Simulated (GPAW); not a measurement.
**C: what the settings do to the optical spectrum**

Settings are changed, step by step, from a base run on C.

Main program and level: GPAW 26.7.0; DFT, PBE, plane-wave PAW (GPAW data sets), scalar-relativistic, RPA, optical limit.

Most raw output is cut from this account.

## 1. Starting point

It takes space group Fd-3m (No. 227, cubic). The conventional cell has a = 3.567 Å, b = 3.567 Å, c = 3.567 Å, α = 90.00°, β = 90.00°, γ = 90.00°. Nearest to C lie 4 C at 1.54 Å.

Coordinates:

```cif
data_structure
_symmetry_space_group_name_H-M 'Fd-3m:1'
_symmetry_Int_Tables_number 227
_cell_length_a 3.5667
_cell_length_b 3.5667
_cell_length_c 3.5667
_cell_angle_alpha 90.000
_cell_angle_beta 90.000
_cell_angle_gamma 90.000
_cell_volume 45.37
loop_
_atom_site_label
_atom_site_type_symbol
_atom_site_symmetry_multiplicity
_atom_site_Wyckoff_symbol
_atom_site_fract_x
_atom_site_fract_y
_atom_site_fract_z
_atom_site_occupancy
C1 C 8 a 0.25000 0.25000 0.25000 1
```

## 2. Bands for the response

At the fixed density, many empty bands are solved on the mesh of the response, since the spectrum sums over them.

This step: DFT, PBE, plane-wave PAW (GPAW data sets), scalar-relativistic, bands at fixed density (GPAW 26.7.0).

Input file nscf.py:

```python
from ase.dft.bandgap import bandgap
from gpaw import GPAW, FermiDirac

calc = GPAW('gs.gpw').fixed_density(kpts={'size': (20, 20, 20), 'gamma': True}, nbands=20, convergence={'bands': 14},
                                    occupations=FermiDirac(0.001), txt='nscf.txt')
print('gap (eV)', bandgap(calc, output=None)[0])
print('direct gap (eV)', bandgap(calc, direct=True, output=None)[0])
print('top band over the Fermi level (eV)', min(calc.get_eigenvalues(kpt=k)[13] for k in range(len(calc.get_ibz_k_points()))) - calc.get_fermi_level())
calc.write('full.gpw', mode='all')
```

Started as:

```
$ OMP_NUM_THREADS=1 python nscf.py
```

The job ended after 27 s (1 thread of Arm Neoverse V1, shared host; peak memory 0.17 GiB).

Numbers from this step:

| Quantity | Value |
| --- | --- |
| gap on the k-mesh | 4.138 eV |
| direct gap on the mesh | 5.599 eV |

## 3. Dielectric function, RPA

Local fields let the induced charge screen the field inside the cell, which as a rule lowers ε, most along directions where the density is uneven.

This step: DFT, PBE, plane-wave PAW (GPAW data sets), scalar-relativistic, RPA, optical limit (GPAW 26.7.0).

Input file df.py:

```python
from gpaw.response.df import DielectricFunction

df = DielectricFunction('full.gpw', frequencies={'type': 'nonlinear', 'domega0': 0.03, 'omega2': 8},
                        ecut=70,
                        eta=0.12,
                        nbands=14,
                        txt='df.txt')
for direction in ['x']:
    df.get_dielectric_function(xc='RPA', direction=direction, filename=f'df_{direction}.csv')
```

Started as:

```
$ OMP_NUM_THREADS=1 python df.py
```

The job ended after 4.9 s (1 thread; peak memory 0.17 GiB).

Numbers from this step:

| Item | Value |
| --- | --- |
| electronic dielectric constant ε∞, mean over x, y and z (by symmetry where fewer were run) | 5.779 |
| main peak of Im epsilon, first axis | 11.54 eV |

Values under the direct gap are tails of Lorentzian lines. Im ε, E ∥ x against photon energy; read off at these points:

```
photon energy (eV)  Im ε, E ∥ x
              0.00            0
              0.50      0.00519
              1.00       0.0106
              1.50       0.0164
              2.00       0.0229
              2.50       0.0306
              3.00       0.0399
              3.50       0.0521
              4.00       0.0692
              4.50       0.0965
              5.00        0.153
              5.50        0.437
              6.00         1.71
              6.50         2.83
              7.00         2.66
              7.50         2.96
              8.00         3.85
              8.50         4.19
              9.00         5.07
              9.50         5.70
             10.00         7.64
             10.50         9.11
             11.00         20.7
             11.50         23.5
             12.00         9.52
             12.50         7.76
             12.92         10.9
             13.00         10.3
             13.50         5.62
```

## 4. Scissors of 0.25 eV

The gap is opened by hand; the transitions move up and the static response falls.

df.py: that of step 3 with these lines changed.

```diff
@@ -6,2 +6,3 @@
                         nbands=14,
+                        eshift=0.25,
                         txt='df.txt')
```

Started as:

```
$ OMP_NUM_THREADS=1 python df.py
```

Wall time 4.9 s (1 thread); peak memory 0.17 GiB.

Numbers from this step:

| Quantity | Value |
| --- | --- |
| electronic dielectric constant ε∞, mean over x, y and z (by symmetry where fewer were run) | 5.675 |
| main peak of Im epsilon, first axis | 11.78 eV |

The Im ε has structure finer than the step of the table below, so its rows give means over 0.5 eV, whole bins alone (the curve runs from 0 to 14.0 eV). Peaks (eV: height): base run 11.56: 24.2, 12.92: 10.9; scissors of 0.25 eV 11.79: 24.3, 13.17: 10.9.

The runs together. Im ε against photon energy; means over each step:

```
photon energy (eV)  base run  scissors of 0.25 eV
               0.5   0.00520              0.00480
               1.0    0.0106              0.00978
               1.5    0.0164               0.0151
               2.0    0.0230               0.0211
               2.5    0.0306               0.0279
               3.0    0.0400               0.0362
               3.5    0.0523               0.0468
               4.0    0.0696               0.0610
               4.5    0.0975               0.0825
               5.0     0.158                0.121
               5.5     0.490                0.243
               6.0      1.62                 1.15
               6.5      2.52                 2.05
               7.0      2.78                 2.61
               7.5      3.33                 3.17
               8.0      3.80                 3.49
               8.5      4.31                 4.06
               9.0      5.07                 4.50
               9.5      5.80                 5.53
              10.0      7.66                 6.34
              10.5      9.91                 8.63
              11.0      18.8                 14.1
              11.5      20.5                 20.7
              12.0      9.99                 15.9
              12.5      8.13                 7.98
              13.0      9.69                 9.61
              13.5      5.85                 7.63
```

ε∞ goes from 5.78 to 5.67 and the main peak goes from 11.5 to 11.8 eV, at about the same cost with the bands' step included (this step alone took 4.9 s, against 4.9 s).

## 5. Scissors of 0.5 eV

A scissors shift moves all empty bands up rigidly, as a cheap stand-in for the quasiparticle correction.

df.py: that of step 4 with these lines changed.

```diff
@@ -6,3 +6,3 @@
                         nbands=14,
-                        eshift=0.25,
+                        eshift=0.5,
                         txt='df.txt')
```

Started as:

```
$ OMP_NUM_THREADS=1 python df.py
```

The job ended after 4.8 s (1 thread; peak memory 0.17 GiB).

Read-outs, printed or worked out from the files:

```
electronic dielectric constant ε∞, mean over x, y and z (by symmetry where fewer were run) : 5.575
main peak of Im epsilon, first axis                                                        : 12.03 eV
```

The Im ε has structure finer than the step of the table below, so its rows give means over 0.5 eV, whole bins alone (the curve runs from 0 to 14.0 eV). Peaks (eV: height): base run 11.56: 24.2, 12.92: 10.9; scissors of 0.5 eV 12.02: 24.2, 13.43: 10.9.

The runs together. Im ε against photon energy; means over each step:

```
photon energy (eV)  base run  scissors of 0.5 eV
               0.5   0.00520             0.00445
               1.0    0.0106             0.00905
               1.5    0.0164              0.0140
               2.0    0.0230              0.0194
               2.5    0.0306              0.0256
               3.0    0.0400              0.0330
               3.5    0.0523              0.0421
               4.0    0.0696              0.0542
               4.5    0.0975              0.0713
               5.0     0.158              0.0992
               5.5     0.490               0.159
               6.0      1.62               0.491
               6.5      2.52                1.62
               7.0      2.78                2.52
               7.5      3.33                2.79
               8.0      3.80                3.33
               8.5      4.31                3.80
               9.0      5.07                4.31
               9.5      5.80                5.08
              10.0      7.66                5.80
              10.5      9.91                7.66
              11.0      18.8                9.89
              11.5      20.5                18.8
              12.0      9.99                20.5
              12.5      8.13                9.99
              13.0      9.69                8.14
              13.5      5.85                9.67
```

ε∞ goes from 5.78 to 5.57 and the main peak goes from 11.5 to 12.0 eV, at about the same cost with the bands' step included (this step alone took 4.8 s, against 4.9 s).

## 6. Scissors of 0.75 eV

df.py: that of step 5 with these lines changed.

```diff
@@ -6,3 +6,3 @@
                         nbands=14,
-                        eshift=0.5,
+                        eshift=0.75,
                         txt='df.txt')
```

Started as:

```
$ OMP_NUM_THREADS=1 python df.py
```

Run time: 4.9 s. Hardware: 1 thread; peak memory 0.17 GiB.

Numbers from this step:

```
electronic dielectric constant ε∞, mean over x, y and z (by symmetry where fewer were run) : 5.479
main peak of Im epsilon, first axis                                                        : 12.28 eV
```

The Im ε has structure finer than the step of the table below, so its rows give means over 0.5 eV, whole bins alone (the curve runs from 0 to 14.0 eV). Peaks (eV: height): base run 11.56: 24.2, 12.92: 10.9; scissors of 0.75 eV 12.26: 24.0, 13.69: 10.8.

The runs together. Table of Im ε by photon energy; means over each step:

```
photon energy (eV)  base run  scissors of 0.75 eV
               0.5   0.00520              0.00413
               1.0    0.0106              0.00839
               1.5    0.0164               0.0129
               2.0    0.0230               0.0179
               2.5    0.0306               0.0235
               3.0    0.0400               0.0301
               3.5    0.0523               0.0382
               4.0    0.0696               0.0485
               4.5    0.0975               0.0627
               5.0     0.158               0.0840
               5.5     0.490                0.123
               6.0      1.62                0.245
               6.5      2.52                 1.15
               7.0      2.78                 2.05
               7.5      3.33                 2.61
               8.0      3.80                 3.18
               8.5      4.31                 3.49
               9.0      5.07                 4.06
               9.5      5.80                 4.50
              10.0      7.66                 5.54
              10.5      9.91                 6.35
              11.0      18.8                 8.62
              11.5      20.5                 14.2
              12.0      9.99                 20.6
              12.5      8.13                 15.9
              13.0      9.69                 7.97
              13.5      5.85                 9.61
```

ε∞ goes from 5.78 to 5.48 and the main peak goes from 11.5 to 12.3 eV, at about the same cost with the bands' step included (this step alone took 4.9 s, against 4.9 s).

## 7. Scissors of 1 eV

df.py: that of step 6 with these lines changed.

```diff
@@ -6,3 +6,3 @@
                         nbands=14,
-                        eshift=0.75,
+                        eshift=1,
                         txt='df.txt')
```

Started as:

```
$ OMP_NUM_THREADS=1 python df.py
```

Wall time 4.9 s (1 thread); peak memory 0.17 GiB.

Numbers from this step:

| Property | Result |
| --- | --- |
| electronic dielectric constant ε∞, mean over x, y and z (by symmetry where fewer were run) | 5.388 |
| main peak of Im epsilon, first axis | 12.53 eV |

The Im ε has structure finer than the step of the table below, so its rows give means over 0.5 eV, whole bins alone (the curve runs from 0 to 14.0 eV). Peaks (eV: height): base run 11.56: 24.2, 12.92: 10.9; scissors of 1 eV 12.50: 23.9.

The runs together. The Im ε by photon energy; means over each step:

```
photon energy (eV)  base run  scissors of 1 eV
               0.5   0.00520           0.00384
               1.0    0.0106           0.00780
               1.5    0.0164            0.0120
               2.0    0.0230            0.0165
               2.5    0.0306            0.0217
               3.0    0.0400            0.0276
               3.5    0.0523            0.0348
               4.0    0.0696            0.0438
               4.5    0.0975            0.0557
               5.0     0.158            0.0727
               5.5     0.490             0.100
               6.0      1.62             0.160
               6.5      2.52             0.493
               7.0      2.78              1.62
               7.5      3.33              2.53
               8.0      3.80              2.78
               8.5      4.31              3.33
               9.0      5.07              3.81
               9.5      5.80              4.30
              10.0      7.66              5.08
              10.5      9.91              5.80
              11.0      18.8              7.66
              11.5      20.5              9.94
              12.0      9.99              18.8
              12.5      8.13              20.5
              13.0      9.69              9.96
              13.5      5.85              8.16
```

ε∞ goes from 5.78 to 5.39 and the main peak goes from 11.5 to 12.5 eV, at about the same cost with the bands' step included (this step alone took 4.9 s, against 4.9 s).

## 8. Scissors of 1.5 eV

df.py: that of step 7 with these lines changed.

```diff
@@ -6,3 +6,3 @@
                         nbands=14,
-                        eshift=1,
+                        eshift=1.5,
                         txt='df.txt')
```

Started as:

```
$ OMP_NUM_THREADS=1 python df.py
```

Run time: 5 s. Hardware: 1 thread; peak memory 0.17 GiB.

This step gave:

| Quantity | Value |
| --- | --- |
| electronic dielectric constant ε∞, mean over x, y and z (by symmetry where fewer were run) | 5.218 |
| main peak of Im epsilon, first axis | 13.03 eV |

The Im ε has structure finer than the step of the table below, so its rows give means over 0.5 eV, whole bins alone (the curve runs from 0 to 14.0 eV). Peaks (eV: height): base run 11.56: 24.2, 12.92: 10.9; scissors of 1.5 eV 13.00: 23.8.

The runs together. The Im ε by photon energy; means over each step:

```
photon energy (eV)  base run  scissors of 1.5 eV
               0.5   0.00520             0.00335
               1.0    0.0106             0.00678
               1.5    0.0164              0.0104
               2.0    0.0230              0.0143
               2.5    0.0306              0.0186
               3.0    0.0400              0.0235
               3.5    0.0523              0.0293
               4.0    0.0696              0.0363
               4.5    0.0975              0.0452
               5.0     0.158              0.0570
               5.5     0.490              0.0739
               6.0      1.62               0.101
               6.5      2.52               0.161
               7.0      2.78               0.494
               7.5      3.33                1.62
               8.0      3.80                2.53
               8.5      4.31                2.79
               9.0      5.07                3.34
               9.5      5.80                3.81
              10.0      7.66                4.31
              10.5      9.91                5.08
              11.0      18.8                5.81
              11.5      20.5                7.65
              12.0      9.99                9.92
              12.5      8.13                18.8
              13.0      9.69                20.5
              13.5      5.85                9.98
```

ε∞ goes from 5.78 to 5.22, at about the same cost with the bands' step included (this step alone took 5 s, against 4.9 s).

## 9. The ladder

Times include the step that made the bands; memory is that of the last step alone.

Times are for 1 thread of Arm Neoverse V1, shared host. The runs compared:

```
no.                       run  electronic dielectric constant ε∞, mean over x, y and z (by symmetry where fewer were run)  time  memory (GiB)
  1  dielectric function, RPA                                                                                       5.779  32 s          0.17
  2       scissors of 0.25 eV                                                                                       5.675  31 s          0.17
  3        scissors of 0.5 eV                                                                                       5.575  31 s          0.17
  4       scissors of 0.75 eV                                                                                       5.479  31 s          0.17
  5          scissors of 1 eV                                                                                       5.388  32 s          0.17
  6        scissors of 1.5 eV                                                                                       5.218  32 s          0.17
```

## 10. Outcome

- electronic dielectric constant ε∞, mean over x, y and z (by symmetry where fewer were run) (RPA): 5.78
- main peak of Im epsilon, first axis: 11.5 eV

**Reading.** ε∞ moves most in “scissors of 1.5 eV” (-10 %), “scissors of 1 eV” (-7 %) and “scissors of 0.75 eV” (-5 %). On the mesh the gap is 4.14 eV and the least direct gap 5.60 eV, so on this mesh the band edges lie at different points. Across the runs of step 9 the electronic dielectric constant ε∞, mean over x, y and z (by symmetry where fewer were run) runs from 5.22 (scissors of 1.5 eV) to 5.78 (dielectric function, RPA). Excitons and phonon-assisted transitions are missing; PBE gaps are as a rule too small, which pulls the onset down and ε∞ up. The sum runs over mesh points, so small or evenly spaced maxima can still be ripples of the mesh.

[Machine, clock and banner lines and Python warnings are left out of the logs.]

[Logs are printed without paths, hosts, clocks, repeated set-up lines and the standing remarks that a program may print on its own settings, such as how far it seeks lower states.]

[Hosts, paths, dates, database ids (printed as entryN), source tags and the programs' standing remarks are cut or masked in the printed files.]
